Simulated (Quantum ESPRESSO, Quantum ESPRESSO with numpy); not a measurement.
## H: hole mobility, impurity against temperature, fitted and tested on a withheld row

System: H, 2 H in the cell, space group I4/mmm. Cell as run: a = 3.250, b = 3.250, c = 3.250 Å, angles 116.8, 116.8, 95.6°, 2 atoms. From the study “H: polar coupling, polarons and model mobilities”.

Method: DFT PBEsol, scalar-relativistic, plane waves, PseudoDojo stringent norm-conserving pseudopotentials (Quantum ESPRESSO 7.5). Settings shared by all rows: cutoff 72 Ry, fixed occupations. The crystal has no polar mode, so only acoustic and impurity scattering are counted; intervalley and optical deformation scattering would lower the mobility. These are closed-form models on parabolic, isotropic bands, good for trends. They leave out intervalley, optical deformation and piezoelectric scattering, so where polar coupling is weak the mobilities can be several times too high, for holes up to ten times. Semilocal functionals usually give gaps that are too small, and light masses that are too light along with them.

Models at n = N_ionised = 1e16 cm^-3; no intervalley or optical deformation scattering.

Computed values, one withheld:

```tsv
temperature (K)	hole mobility, impurity (cm²/Vs)
100	92.6
150	149.0
200	211.0
300	?
400	499.0
500	662.0
700	1020.0
```

**Question.** Fit the rows given and predict the hole mobility, impurity at temperature = 300 K.

**Law.** Phonon-limited mobilities often follow a power of the temperature over a limited range, a straight line of ln μ against ln T. Only rows from 200 K up are used. In symbols, ln μ = c0 + c1 ln T, with hole mobility, impurity in cm²/Vs.

**Fit.** Least squares on 4 rows: the means are 6.01388 for ln T and 6.24685 for ln μ; the sums about the means are Sxx = 0.841449 and Sxy = 1.05676. So c1 = Sxy/Sxx = 1.2559 and c0 = 6.24685 − c1 × 6.01388 = -1.3058.

```tsv
temperature (K)	ln T	ln μ	computed	fit	computed − fit
200	5.2983	5.3519	211.0	210.26	0.74
400	5.9915	6.2126	499.0	502.16	-3.16
500	6.2146	6.4953	662.0	664.55	-2.55
700	6.5511	6.9276	1020.0	1014.07	5.93
```

The exponent is c1 = 1.26, so μ goes as T^1.3 over this range.

**Prediction.** At temperature = 300 K, ln T = 5.7038, the fit gives ln μ = 5.8576, so the law predicts 349.88 cm²/Vs. The computed value is 348.0 cm²/Vs, 1.88 below the prediction (0.5 % of it). The row lies between fitted rows, so this is an interpolation.

Measured cost of this study's runs, whether or not they are used above (PBEsol, H, 2 atoms, cutoff 72 Ry), on shared hosts:

| program | run | k-mesh | dense mesh | hardware | runs | wall time |
| --- | --- | --- | --- | --- | --- | --- |
| Quantum ESPRESSO's pw.x | SCF | 8×8×8 | – | 4 MPI ranks of Arm Neoverse V2 | 2 | 1.8 to 1.9 s each |
| Quantum ESPRESSO's pw.x | cell relaxation | 8×8×8 | – | 4 MPI ranks of Arm Neoverse V2 | 1 | 24 s |
| Quantum ESPRESSO's pw.x | states at fixed density | 14×14×14 | 14×14×14 | 4 MPI ranks of Arm Neoverse V2 | 1 | 7.4 s |
| Quantum ESPRESSO's pw.x | bands at fixed density | – | – | 4 MPI ranks of Arm Neoverse V2 | 10 | 0.89 to 6.9 s each |
| Quantum ESPRESSO's pw.x | relaxation of atoms | 6×6×6 | – | 4 MPI ranks of Arm Neoverse V2 | 6 | 1.5 to 2.5 s each |
| Quantum ESPRESSO's ph.x | phonons by linear response | 8×8×8 | – | 4 MPI ranks of Arm Neoverse V2 | 1 | 8 s |
| Quantum ESPRESSO's dynmat.x | zone-centre modes, IR and Raman | 8×8×8 | – | 1 thread of Arm Neoverse V2 | 3 | 0.51 s each |

Each time is that of one step. Some steps read the files of earlier runs, which need not all be listed here.

[Launcher and loader lines and one remark on files are left out of these logs.]

[Logs are printed without paths, hosts, clocks, repeated set-up lines and the standing remarks that a program may print on its own settings, such as how far it seeks lower states.]

[Hosts, paths, dates, database ids (printed as entryN), source tags and the programs' standing remarks are cut or masked in the printed files.]
